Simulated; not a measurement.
# The valence band of RbNO3 as photoemission sees it, part 2 of 3

Wanted: projected DOS of RbNO3, weighted into photoemission and X-ray emission spectra, at several levels of theory.

DFT, LDA, plane-wave PAW, default files, scalar-relativistic (the session's first sound run).

So far. Step 2 (Self-consistent run, DOS and bands): At this level the gap is 2.88 eV on the path.

**3. With PBEsol**

This step: DFT, PBEsol, plane-wave PAW, default files, scalar-relativistic.

The run is repeated with PBEsol on the same cell, to see how much the levels hang on the functional.

Input file input.yaml:

```yaml
crystal:
  lattice:
    - [3.0800599546, 1.7782734439, 3.0863364188]
    - [-3.0800599546, 1.7782734439, 3.0863364188]
    - [0.0, -3.5565468878, 3.0863364188]
  atoms:
    - { symbol: Rb, position: [0.5, 0.5, 0.5] }
    - { symbol: O, position: [0.793427, 0.206573, 0.0] }
    - { symbol: O, position: [0.206573, 0.0, 0.793427] }
    - { symbol: O, position: [0.0, 0.793427, 0.206573] }
    - { symbol: "N", position: [0.0, 0.0, 0.0] }
kpoints:
  mp_grid: { grid: [6, 6, 6] }
  band_path:
    path:
      - [[0.0, 0.0, 0.0], [0.5, 0.5, 0.5], [0.612014, 0.387986, 0.5]]
      - [[0.5, -0.387986, 0.387986], [0.5, 0.0, 0.0], [0.0, 0.0, 0.0], [0.443993, -0.443993, 0.0]]
      - [[0.556007, 0.0, 0.443993], [0.5, 0.0, 0.5], [0.0, 0.0, 0.0]]
    npoints: 12
scf:
  occupations: { method: fermi_dirac, width: 0.02 }
  n_extra_bands: 14
hamiltonian:
  xc: pbesol
  pseudopotentials: { kind: paw }
output:
  forces: true
  stress: true
  dos:
    projected: true
    de: 0.05
    e_range: [-30, 12]
    nscf_kmesh: { grid: [10, 10, 10] }
  fatbands: true
```

The run is started by

```sh
$ dft run input.yaml --threads 2 --pin off --max-ram 4096MiB --backend cpu --events-out ev --progress --plain --runs-dir out
```

Numbers of over 12 decimals in the logs are rounded to 6 here.

What it wrote:

```text
[...]
Crystal: 5 atoms, lattice volume = 101.427 Å³
Basis set: ecut = 420 eV, 1979 PW (Γ), exchange–correlation on 64×64×64 points (8 copies of the dense FFT grid, shifted against one another)
Bands: 30, of which v1, the nominal top of the filled ones, is band 16 counted from 1 (15 counted from 0)
Symmetry: 6 space group operations
[...]
k-points: 32 of 216 (time reversal used)
[...]
SCF iter   1: F=—  HF=-5275.662160 eV  |F-HF|=—  |Δ(HF+E_count)|=         —  Δρ=7.15e-3  dr2=3.40e-2  ethr=1.77e-3  ⟨swp⟩=6.2  Hψ=5033  notcnv=0  defer=24
[...]
SCF iter   6: F=-5275.654334 eV  HF=-5275.654334 eV  |F-HF|=1.61e-7  |Δ(HF+E_count)|=   4.27e-6  Δρ=7.89e-6  dr2=6.11e-8  ethr=3.13e-10  ⟨swp⟩=9.4  Hψ=5862  notcnv=0
SCF 1 converged in 6 iterations: F = -5275.654334 eV  dr2 = 6.11e-8
[...]
NSCF: frozen V_eff on 87 k-points
[...]
SCF converged after 6 iterations
Free energy (F): -5275.654334 eV
[...]
Internal energy: -5275.654334 eV  (E = F + TS)
E sigma→0 (E₀):  -5275.654334 eV
Fermi energy:    2.566274 eV
[...]
--- Forces (eV/Å), atoms counted from 1 ---
  atom   1  Rb     0.00000000     0.00000000     0.00000000
  atom   2  O      0.93922115     0.00000000     0.00000000
  atom   3  O     -0.46961057    -0.81338937    -0.00000000
  atom   4  O     -0.46961057     0.81338937    -0.00000000
  atom   5  N      0.00000000     0.00000000    -0.00000000
  max |Σ_I F_I| component: 2.38e-16 eV/Å
--- Stress (GPa, compression-positive) ---
       -4.269171       0.000000      -0.000000
        0.000000      -4.269171       0.000000
       -0.000000       0.000000       0.021520
  P = ⅓ Tr σ = -2.8389 GPa (-28.389 kbar)
--- Band table (eV; the first three rows and the last of 32) ---
  k-point 0: bands = [... 12 lower, -0.8174, -0.7079, -0.7079, 1.0464, 4.8750, 5.5568, 8.4853, 8.4853, ... 10 higher]
  k-point 1: bands = [... 12 lower, -0.8186, -0.7615, -0.5883, 1.0171, 4.7870, 5.8987, 8.3801, 8.5730, ... 10 higher]
  k-point 2: bands = [... 12 lower, -0.8495, -0.7543, -0.4532, 0.9581, 4.6553, 6.7207, 8.2005, 8.4548, ... 10 higher]
  k-point 31: bands = [... 12 lower, -0.9269, -0.3416, -0.3416, 0.8903, 4.0288, 8.6230, 9.0593, 9.7319, ... 10 higher]
```

The job ended after 22 s (2 threads of Arm Neoverse V2, shared host; peak memory 0.43 GiB).

This step gave:

| Quantity | Value |
| --- | --- |
| free energy | -5275.6543 eV |
| Fermi energy | 2.566 eV |
| pressure | -2.839 GPa |
| gap on the k-mesh | 2.982 eV |
| share of occupied states in no projected shell | 0.0064 of the occupied states in the window |
| gap on the path | 2.982 eV |
| least direct gap on the path | 3.139 eV |

The electronic bands at the labelled points (eV, zero at the valence-band maximum; v1 is the highest filled band, c1 the lowest empty one):

```csv
point,v4,v3,v2,v1,c1,c2
Γ,-1.86,-1.75,-1.75,0.00,3.83,4.51
halfway,-1.97,-1.70,-1.32,-0.08,3.28,6.08
T,-1.97,-1.39,-1.39,-0.16,2.98,7.58
halfway,-1.96,-1.41,-1.39,-0.14,3.02,7.56
H2,-1.94,-1.48,-1.40,-0.11,3.11,7.52
jump to H0,-1.94,-1.48,-1.40,-0.11,3.11,7.52
halfway,-1.88,-1.73,-1.42,-0.04,3.49,6.96
L,-1.91,-1.80,-1.44,-0.12,3.55,6.62
halfway,-1.88,-1.80,-1.56,-0.06,3.67,5.22
Γ,-1.86,-1.75,-1.75,0.00,3.83,4.51
halfway,-1.87,-1.74,-1.56,-0.07,3.64,5.59
S0,-1.90,-1.77,-1.35,-0.01,3.45,6.54
jump to S2,-1.90,-1.77,-1.35,-0.01,3.45,6.54
halfway,-1.91,-1.78,-1.34,-0.01,3.45,6.55
F,-1.91,-1.78,-1.34,-0.01,3.45,6.55
halfway,-1.93,-1.78,-1.45,-0.04,3.54,5.68
Γ,-1.86,-1.75,-1.75,0.00,3.83,4.51
```

Of the projections kept (Rb s, Rb p, O s, O p, N s, N p, not projected), the largest for each band there; the rest of the weight can lie on other orbitals:

```csv
point,v4,v3,v2,v1,c1,c2
Γ,O p 0.98,O p 0.99,O p 0.99,O p 0.99,O p 0.61,Rb s 0.78
T,O p 0.98,O p 0.99,O p 0.99,O p 0.99,O p 0.52,not projected 0.62
H2,O p 0.98,O p 0.98,O p 0.99,O p 0.99,O p 0.55,not projected 0.91
H0,O p 0.98,O p 0.98,O p 0.99,O p 0.99,O p 0.55,not projected 0.91
L,O p 0.98,O p 0.98,O p 0.99,O p 0.99,O p 0.57,Rb s 0.74
Γ,O p 0.98,O p 0.99,O p 0.99,O p 0.99,O p 0.61,Rb s 0.78
```

The electronic bands as a text plot (rows in eV, shown from -8.0 to 4.5 only; labels by their first letter):

```
    4.2 |+                               +
    3.7 |+++++              +++++++++++++++++++++++      ++++++++
    3.2 |     ++++++++++++++                       ++++++
    2.7 |
    2.2 |
    1.6 |
    1.1 |
    0.6 |
    0.1 |********************************************************
   -0.4 |
   -1.0 |
   -1.5 | *******************************  **********************
   -2.0 |********************************************************
   -2.5 |
   -3.0 |
   -3.6 |
   -4.1 |
   -4.6 |
   -5.1 |
   -5.7 |
   -6.2 |
   -6.7 | ******************************* ***********************
   -7.2 |*******          ***************************************
   -7.7 |       **********
         Γ           T H|H       L       Γ         S|SF         Γ
```

Maxima picked by a test of local sharpness, so broad peaks and shoulders can be missing; peaks within 0.45 eV of a curve's cut are left out. Valence peaks, by row:

```csv
photon energy (eV),binding energy (eV),height (% of the maximum within 13 eV),main shell,its share (%)
150,25.07,23.87,O 2s,38.07
150,19.67,41.58,O 2s,82.83
150,9.624,29.37,O 2s,55.22
150,8.874,24.41,Rb 4p,64.07
150,8.574,22.08,O 2s,37.47
150,7.424,29.27,O 2p,52.61
150,6.924,65.53,O 2p,48.87
150,1.924,100,O 2p,99.74
150,1.424,57.55,O 2p,99.73
150,0.0738,84.29,O 2p,99.89
250,25.02,44.52,O 2s,36.08
250,19.67,70.46,O 2s,90.46
250,9.624,54.1,O 2s,55.5
250,8.924,74.29,Rb 4p,83.8
250,7.424,32.48,O 2p,47.29
250,6.924,89.57,O 2s,56.85
250,1.924,100,O 2p,99.51
250,1.424,57.56,O 2p,99.48
250,0.0738,84.19,O 2p,99.79
1487,24.77,36.08,Rb 4s,82.44
1487,19.67,25.31,O 2s,97.85
1487,9.624,32.17,Rb 4p,57.45
1487,8.924,100,Rb 4p,96.81
1487,6.924,24.01,O 2s,82.42
1487,1.924,4.802,O 2p,92.37
5415,24.72,72.7,Rb 4s,94.32
5415,19.67,19.3,O 2s,97.05
5415,9.624,28.85,Rb 4p,64.62
5415,8.924,100,Rb 4p,97.66
5415,6.924,17.92,O 2s,83.47
```

Spectra as before, but with a recipe of its own (widths, and in some runs the light), which changes peak heights and what is resolved: Gaussian 0.1 eV, Lorentzian 0.05 eV plus 0.03 times the binding energy, linear light, analyser at 0°, Fermi edge at 20 K; some photon energies differ too.

The two runs compared:

```csv
quantity,this run,base run,difference
gap on the path (eV),2.9825,2.8771,0.105
least direct gap on the path (eV),3.1385,3.0398,0.0987
gap on the k-mesh (eV),2.9825,2.8771,0.105
```

The two runs differ clearly in the gap on the path: 2.98 eV against 2.88 eV.

At this level the gap is 2.98 eV on the path.

**4. With r²SCAN**

This step: DFT, r2SCAN, plane-wave PAW, default files, scalar-relativistic.

The run is repeated with r²SCAN on the same cell, to see how much the levels hang on the functional.

Edit input.yaml of step 3 so:

```diff
@@ -23,3 +23,3 @@
 hamiltonian:
-  xc: pbesol
+  xc: r2scan
   pseudopotentials: { kind: paw }
```

What it wrote:

```text
[...]
Crystal: 5 atoms, lattice volume = 101.427 Å³
Basis set: ecut = 500 eV, 2567 PW (Γ), exchange–correlation on 144×144×144 points (64 copies of the dense FFT grid, shifted against one another)
Bands: 30, of which v1, the nominal top of the filled ones, is band 16 counted from 1 (15 counted from 0)
Symmetry: 6 space group operations
[...]
k-points: 32 of 216 (time reversal used)
[...]
SCF iter   1: F=—  HF=-5365.707137 eV  |F-HF|=—  |Δ(HF+E_count)|=         —  Δρ=6.89e-3  dr2=2.87e-2  dr2_τ=4.26e-1  ethr=1.77e-3  ⟨swp⟩=6.3  Hψ=5194  notcnv=0  defer=46
[...]
SCF iter   7: F=-5365.771904 eV  HF=-5365.771904 eV  |F-HF|=6.25e-9  |Δ(HF+E_count)|=   1.68e-7  Δρ=2.23e-6  dr2=6.29e-9  dr2_τ=6.27e-10  ethr=3.13e-10  ⟨swp⟩=11.3  Hψ=5529  notcnv=0
SCF 1 converged in 7 iterations: F = -5365.771904 eV  dr2 = 6.29e-9
[...]
SCF converged after 7 iterations
Free energy (F): -5365.771904 eV
[...]
Internal energy: -5365.771904 eV  (E = F + TS)
E sigma→0 (E₀):  -5365.771904 eV
Fermi energy:    2.373396 eV
[...]
--- Forces (eV/Å), atoms counted from 1 ---
  atom   1  Rb     0.00000000     0.00000000     0.00000000
  atom   2  O      1.16838084     0.00000000     0.00000000
  atom   3  O     -0.58419042    -1.01184749    -0.00000000
  atom   4  O     -0.58419042     1.01184749    -0.00000000
  atom   5  N      0.00000000     0.00000000     0.00000000
  max |Σ_I F_I| component: 2.22e-16 eV/Å
--- Stress (GPa, compression-positive) ---
       -4.818710       0.000000      -0.000000
       -0.000000      -4.818710      -0.000000
       -0.000000       0.000000      -0.032279
  P = ⅓ Tr σ = -3.2232 GPa (-32.232 kbar)
--- Band table (eV; the first three rows and the last of 32) ---
  k-point 0: bands = [... 12 lower, -1.2159, -1.0762, -1.0762, 0.5871, 4.9216, 5.7372, 8.7268, 8.7268, ... 10 higher]
  k-point 1: bands = [... 12 lower, -1.2236, -1.1215, -0.9549, 0.5599, 4.8395, 6.0769, 8.6032, 8.8066, ... 10 higher]
  k-point 2: bands = [... 12 lower, -1.2519, -1.1159, -0.8176, 0.5051, 4.7119, 6.9030, 8.3966, 8.6631, ... 10 higher]
  k-point 31: bands = [... 12 lower, -1.3277, -0.7048, -0.7048, 0.4406, 4.1007, 8.7845, 9.1742, 10.0014, ... 10 higher]
```

Wall time 46 s (2 threads); peak memory 0.6 GiB; 91 s of CPU time.

Numbers from this step:

| Property | Result |
| --- | --- |
| free energy | -5365.7719 eV |
| Fermi energy | 2.373 eV |
| pressure | -3.223 GPa |
| gap on the k-mesh | 3.514 eV |
| share of occupied states in no projected shell | 0.0061 of the occupied states in the window |
| gap on the path | 3.514 eV |
| least direct gap on the path | 3.660 eV |

Electronic bands along the path, in eV, zero at the valence-band maximum; v1 is the highest filled band, c1 the lowest empty one:

```csv
point,v4,v3,v2,v1,c1,c2
Γ,-1.80,-1.66,-1.66,0.00,4.33,5.15
halfway,-1.91,-1.61,-1.23,-0.08,3.81,6.72
T,-1.92,-1.29,-1.29,-0.15,3.51,8.20
halfway,-1.91,-1.31,-1.29,-0.14,3.55,8.18
H2,-1.89,-1.38,-1.30,-0.11,3.64,8.14
jump to H0,-1.89,-1.38,-1.30,-0.11,3.64,8.14
halfway,-1.83,-1.63,-1.32,-0.04,4.01,7.61
L,-1.85,-1.70,-1.34,-0.11,4.07,7.28
halfway,-1.83,-1.71,-1.47,-0.05,4.18,5.86
Γ,-1.80,-1.66,-1.66,0.00,4.33,5.15
halfway,-1.81,-1.64,-1.46,-0.07,4.16,6.24
S0,-1.85,-1.67,-1.26,-0.01,3.97,7.18
jump to S2,-1.85,-1.67,-1.26,-0.01,3.97,7.18
halfway,-1.85,-1.68,-1.25,-0.01,3.96,7.19
F,-1.85,-1.68,-1.25,-0.01,3.96,7.19
halfway,-1.87,-1.69,-1.35,-0.04,4.06,6.33
Γ,-1.80,-1.66,-1.66,0.00,4.33,5.15
```

Of the projections kept (Rb s, Rb p, O s, O p, N s, N p, not projected), the largest for each band there; the rest of the weight can lie on other orbitals:

```csv
point,v4,v3,v2,v1,c1,c2
Γ,O p 0.98,O p 0.99,O p 0.99,O p 0.99,O p 0.59,Rb s 0.79
T,O p 0.98,O p 0.99,O p 0.99,O p 0.99,O p 0.51,not projected 0.63
H2,O p 0.98,O p 0.99,O p 0.99,O p 0.99,O p 0.54,not projected 0.90
H0,O p 0.98,O p 0.99,O p 0.99,O p 0.99,O p 0.54,not projected 0.90
L,O p 0.98,O p 0.98,O p 0.99,O p 0.99,O p 0.56,not projected 0.89
Γ,O p 0.98,O p 0.99,O p 0.99,O p 0.99,O p 0.59,Rb s 0.79
```

The electronic bands as a text plot (rows in eV, shown from -8.0 to 5.2 only; labels by their first letter):

```
    4.9 |+                               +
    4.3 |++++                  +++++++++++++++++++         ++++++
    3.8 |    ++++++++++++++++++                   +++++++++
    3.2 |
    2.7 |
    2.1 |
    1.6 |
    1.0 |
    0.5 |
   -0.1 |********************************************************
   -0.6 |
   -1.2 |    ************************           *************
   -1.7 |********************************************************
   -2.2 |                   ********           ****
   -2.8 |
   -3.3 |
   -3.9 |
   -4.4 |
   -5.0 |
   -5.5 |
   -6.1 |
   -6.6 |
   -7.2 |********************************************************
   -7.7 |      ************
         Γ           T H|H       L       Γ         S|SF         Γ
```

Side by side:

```csv
quantity,this run,base run,difference
gap on the path (eV),3.5137,2.8771,0.637
least direct gap on the path (eV),3.6601,3.0398,0.620
gap on the k-mesh (eV),3.5137,2.8771,0.637
```

The two runs differ clearly in the gap on the path: 3.51 eV against 2.88 eV.

At this level the gap is 3.51 eV on the path.

(Continued in part 3 of 3.)

[Logs are printed without paths, hosts, clocks, repeated set-up lines and the standing remarks that a program may print on its own settings, such as how far it seeks lower states.]

[Hosts, paths, dates, database ids (printed as entryN), source tags and the programs' standing remarks are cut or masked in the printed files.]

[Maps of the electrostatic potential energy from the program leave out the sawtooth potential of an applied field or a dipole correction, so their vacuum need not be flat; work functions include it.]

[Peak lists hold at most the 14 tallest peaks of each spectrum; further lines can be left out.]
